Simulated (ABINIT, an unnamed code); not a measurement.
# How the form of the self-energy moves the gap of CuI (Marshite)

Wanted: the gap of CuI (Marshite) under several approximations, with cost.

Calculated with ABINIT 10.8.3; PBE and many-body steps on it, plane waves.

This is a report of a sequence of runs, with most program output left out.

The database entry behind the starting cell differs from later determinations by our own check (about 0.15 % long (mineral sample)), so it need not match the best structure at ambient conditions.

In doubt: a PseudoDojo file used here is known to give poor structures and forces, which bears on pressures, cells, forces and phonons.

### Step 1. Set-up

Symmetry: F-43m, No. 216, cubic system. The conventional cell has a = 6.063 Å, b = 6.063 Å, c = 6.063 Å, α = 90.00°, β = 90.00°, γ = 90.00°. Nearest to Cu lie 4 I at 2.63 Å. Nearest to I lie 4 Cu at 2.63 Å. Farther neighbours and most contacts between anions are not listed.

Coordinates:

```cif
data_structure
_symmetry_space_group_name_H-M 'F-43m'
_symmetry_Int_Tables_number 216
_cell_length_a 6.0630
_cell_length_b 6.0630
_cell_length_c 6.0630
_cell_angle_alpha 90.000
_cell_angle_beta 90.000
_cell_angle_gamma 90.000
_cell_volume 222.88
loop_
_atom_site_label
_atom_site_type_symbol
_atom_site_symmetry_multiplicity
_atom_site_Wyckoff_symbol
_atom_site_fract_x
_atom_site_fract_y
_atom_site_fract_z
_atom_site_occupancy
Cu1 Cu 4 d 0.25000 0.25000 0.75000 1
I1 I 4 a 0.00000 0.00000 0.00000 1
```

The cell and positions come from the Crystallography Open Database and are kept as given unless a step says otherwise. Spin-orbit coupling is left out unless a step names it.

### Step 2. Empty states on the mesh, 4×4×4 mesh, 1033 bands

This step: ABINIT 10.8.3; DFT, PBE, plane waves, norm-conserving pseudopotentials.

The sums over transitions need many empty states on a uniform mesh; this step solves for them.

run.abi reads:

```
acell 3*1.0 Angstrom
rprim 
  0.000000000000 3.031500000000 3.031500000000
  3.031500000000 -0.000000000000 3.031500000000
  3.031500000000 3.031500000000 0.000000000000
ntypat 2
znucl 29 53
natom 2
typat 1 2
xred 
  0.250000000000 0.250000000000 0.250000000000
  0.000000000000 0.000000000000 0.000000000000
pp_dirpath "pseudos"
pseudos "Cu.upf, I.upf"
ecut 42
ngkpt 4 4 4
nshiftk 1
shiftk 0 0 0
kptopt 1
chksymbreak 0
irdden 1
istwfk *1
nband 1033
prtvol 0
optdriver 6
gwr_task "HDIAGO"
paral_kgb 0
occopt 1
indata_prefix "in"
outdata_prefix "out"
tmpdata_prefix "tmp"
```

Command:

```
$ OMP_NUM_THREADS=1 mpirun -n 8 abinit run.abi > log
```

Wall time 97 s (8 MPI ranks of Arm Neoverse V1, shared host); peak memory 11 GiB; 13 min of CPU time.

This step gave:

| Item | Value |
| --- | --- |
| gap | 1.093 eV |
| k of the valence top | 0, 0, 0 |
| k of the conduction bottom | 0, 0, 0 |
| least direct gap | 1.093 eV |
| k points computed | 8 |
| lowest point of the top converged band, above the valence top | 387.5993 eV |

On this mesh the gap is 1.093 eV.

The density comes from a self-consistent run that is not shown.

### Step 3. Screening, 4×4×4 mesh, 425 bands, screening to 283 eV

The RPA dielectric matrix is built and inverted for each q.

This step: RPA screening on PBE, plane waves, norm-conserving pseudopotentials.

run.abi: that of step 2 with these lines changed.

```diff
@@ -20,10 +20,11 @@
 chksymbreak 0
-irdden 1
 istwfk *1
-nband 1033
-prtvol 0
-optdriver 6
-gwr_task "HDIAGO"
-paral_kgb 0
 occopt 1
+irdwfk 1
+optdriver 3
+nband 425
+ecuteps 10.4
+inclvkb 2
+awtr 1
+symchi 1
 indata_prefix "in"
```

Run time: 4 min. Hardware: 8 MPI ranks; peak memory 4.2 GiB.

Numbers from this step:

| Quantity | Value |
| --- | --- |
| ε∞ with local fields, on this mesh, along the program's q direction | 10.21 |
| the same without local fields | 10.90 |
| plasma frequency | 25.37 eV |
| plane waves in the screening matrix | 609 |

Local fields lower ε∞ by 6 %.

### Step 4. G0W0, Godby-Needs plasmon pole

The self-energy is evaluated for the states that the input lists, and the levels follow from it, in one-shot runs by the linearised quasiparticle equation.

This step: G0W0 on PBE, plane waves, norm-conserving pseudopotentials.

run.abi: that of step 3 with these lines changed.

```diff
@@ -23,8 +23,15 @@
 irdwfk 1
-optdriver 3
+optdriver 4
 nband 425
+gwcalctyp 0
+ecutsigx 42
+symsigma 1
+nkptgw 1
+kptgw 
+  0.0000000000 0.0000000000 0.0000000000
+bdgw 
+  11 17
 ecuteps 10.4
-inclvkb 2
-awtr 1
-symchi 1
+irdscr 1
+ppmodel 1
 indata_prefix "in"
```

It took 55 s on 8 MPI ranks; peak memory 4.9 GiB.

Numbers from this step:

```
G0W0 gap on the points computed              : 1.569 eV
starting gap on the mesh                     : 1.093 eV
k of the valence top                         : 0, 0, 0
k of the conduction bottom                   : 0, 0, 0
Z at the valence top                         : 0.744
Z at the conduction bottom                   : 0.81
least direct G0W0 gap on the computed points : 1.569 eV
```

The gap on the mesh goes from 1.09 eV to 1.57 eV, a correction of +0.48 eV.

### Step 5. G0W0, Hybertsen-Louie plasmon pole

run.abi: that of step 4 with these lines changed.

```diff
@@ -35,3 +35,3 @@
 irdscr 1
-ppmodel 1
+ppmodel 2
 indata_prefix "in"
```

Elapsed: 54 s, on 8 MPI ranks; peak memory 4.5 GiB; 7.2 min of CPU time.

This step gave:

```
G0W0 gap on the points computed              : 1.746 eV
starting gap on the mesh                     : 1.093 eV
k of the valence top                         : 0, 0, 0
k of the conduction bottom                   : 0, 0, 0
Z at the valence top                         : 0.835
Z at the conduction bottom                   : 0.859
least direct G0W0 gap on the computed points : 1.746 eV
```

Against G0W0 in ABINIT (4×4×4 mesh, 425 bands, screening to 283 eV, Godby-Needs plasmon pole), the gap moves by +0.177 eV.

### Step 6. G0W0, von der Linden-Horsch plasmon pole

run.abi: that of step 5 with these lines changed.

```diff
@@ -35,3 +35,3 @@
 irdscr 1
-ppmodel 2
+ppmodel 3
 indata_prefix "in"
```

The job ended after 30 s (8 MPI ranks; peak memory 3.7 GiB).

This step gave:

```
G0W0 gap on the points computed              : 1.285 eV
starting gap on the mesh                     : 1.093 eV
k of the valence top                         : 0, 0, 0
k of the conduction bottom                   : 0, 0, 0
least direct G0W0 gap on the computed points : 1.285 eV
```

Against G0W0 in ABINIT (4×4×4 mesh, 425 bands, screening to 283 eV, Godby-Needs plasmon pole), the gap moves by −0.284 eV.

### Step 7. One-shot COHSEX

This step: one-shot COHSEX on PBE, plane waves, norm-conserving pseudopotentials.

run.abi: that of step 6 with these lines changed.

```diff
@@ -25,3 +25,3 @@
 nband 425
-gwcalctyp 0
+gwcalctyp 7
 ecutsigx 42
@@ -35,3 +35,2 @@
 irdscr 1
-ppmodel 3
 indata_prefix "in"
```

The job ended after 3.4 s (8 MPI ranks; peak memory 1.6 GiB; 27 s of CPU time).

Numbers from this step:

```yaml
quasiparticle_gap_on_the_points_computed: 2.436 eV
starting_gap_on_the_mesh: 1.093 eV
k_of_the_valence_top: 0, 0, 0
k_of_the_conduction_bottom: 0, 0, 0
least_direct_quasiparticle_gap_on_the_computed_points: 2.436 eV
```

Against G0W0 in ABINIT (4×4×4 mesh, 425 bands, screening to 283 eV, Godby-Needs plasmon pole), the gap moves by +0.867 eV.

### Step 8. One-shot Hartree-Fock

This step: one-shot Hartree-Fock on PBE, plane waves, norm-conserving pseudopotentials.

run.abi: that of step 7 with these lines changed.

```diff
@@ -24,4 +24,4 @@
 optdriver 4
-nband 425
-gwcalctyp 7
+nband 17
+gwcalctyp 5
 ecutsigx 42
@@ -33,4 +33,4 @@
   11 17
-ecuteps 10.4
-irdscr 1
+ixc_sigma 40
+fftgw 31
 indata_prefix "in"
```

Wall time 2.9 s (8 MPI ranks); peak memory 0.17 GiB.

Numbers from this step:

```
quasiparticle gap on the points computed              : 10.67 eV
starting gap on the mesh                              : 1.093 eV
k of the valence top                                  : 0, 0, 0
k of the conduction bottom                            : 0, 0, 0
least direct quasiparticle gap on the computed points : 10.67 eV
```

Against G0W0 in ABINIT (4×4×4 mesh, 425 bands, screening to 283 eV, Godby-Needs plasmon pole), the gap moves by +9.102 eV.

### Step 9. The runs together

Times are wall times on 8 MPI ranks of Arm Neoverse V1, shared host, good to a factor of about two. A run's time includes the screening step that it read.

```csv
run,mesh,bands,screening cutoff (eV),DFT gap (eV),gap on the mesh (eV),direct (eV),ε∞ used,time
"G0W0, Godby-Needs plasmon pole",4×4×4,425,283,1.093,1.569,1.569,10.21,4.9 min
"G0W0, Hybertsen-Louie plasmon pole",4×4×4,425,283,1.093,1.746,1.746,10.21,4.9 min
"G0W0, von der Linden-Horsch plasmon pole",4×4×4,425,283,1.093,1.285,1.285,10.21,4.5 min
one-shot COHSEX,4×4×4,425,283,1.093,2.436,2.436,10.21,4.1 min
one-shot Hartree-Fock,4×4×4,-,-,1.093,10.671,10.671,-,2.9 s
```

### Step 10. Summary of results

```yaml
g0w0_godby_needs_plasmon_pole: 1.569 eV
g0w0_hybertsen_louie_plasmon_pole: 1.746 eV
g0w0_von_der_linden_horsch_plasmon_pole: 1.285 eV
one_shot_cohsex: 2.436 eV
one_shot_hartree_fock: 10.671 eV
known_limits: not at the basis limit; d shell near the gap, gap tends to lie low; no spin-orbit coupling
```

G0W0, Hybertsen-Louie plasmon pole: +0.177 eV against G0W0, Godby-Needs plasmon pole. G0W0, von der Linden-Horsch plasmon pole: −0.284 eV against G0W0, Godby-Needs plasmon pole. One-shot COHSEX: +0.867 eV against G0W0, Godby-Needs plasmon pole. One-shot Hartree-Fock: +9.102 eV against G0W0, Godby-Needs plasmon pole. Bare exchange alone opens the gap to 10.67 eV; against G0W0, correlation takes back 9.10 eV. Static COHSEX lies above G0W0: it lacks the factor Z and overstates the Coulomb hole of the filled states. Bands and cutoff are finite, so the gap is not at the basis limit. The miss can reach some tenths of an eV and take either sign; the mesh is an error of its own. In the G0W0 runs levels were corrected at 1 k point alone, so a gap called «on the mesh» is the least over those, and an edge elsewhere would be missed. A d shell, filled or nearly so, lies near the gap. One-shot GW converges very slowly in bands there, not always from below, and on a semilocal start the gap tends to come out low; starts rich in exact exchange can overshoot instead. The many-body steps are scalar-relativistic: spin-orbit coupling is not in them.

[Paths, hosts, dates, memory and timing lines, banners, echoed tables and standing remarks are left out of the program output.]

[Logs are printed without paths, hosts, clocks, repeated set-up lines and the standing remarks that a program may print on its own settings, such as how far it seeks lower states.]

[Runs of the session that timed out or met a known fault of the program may be left out.]

[Hosts, paths, dates, database ids (printed as entryN), source tags and the programs' standing remarks are cut or masked in the printed files.]

[G0W0 gaps are taken among the corrected bands and points alone; a level outside them can change the order at an edge.]

[Where the unnamed code stands beside ABINIT at settings called matched, ABINIT's density can come from a denser mesh and the files from another edition; pairs whose starting gaps differed by over 0.03 eV were left out, so agreement reads better than it is.]
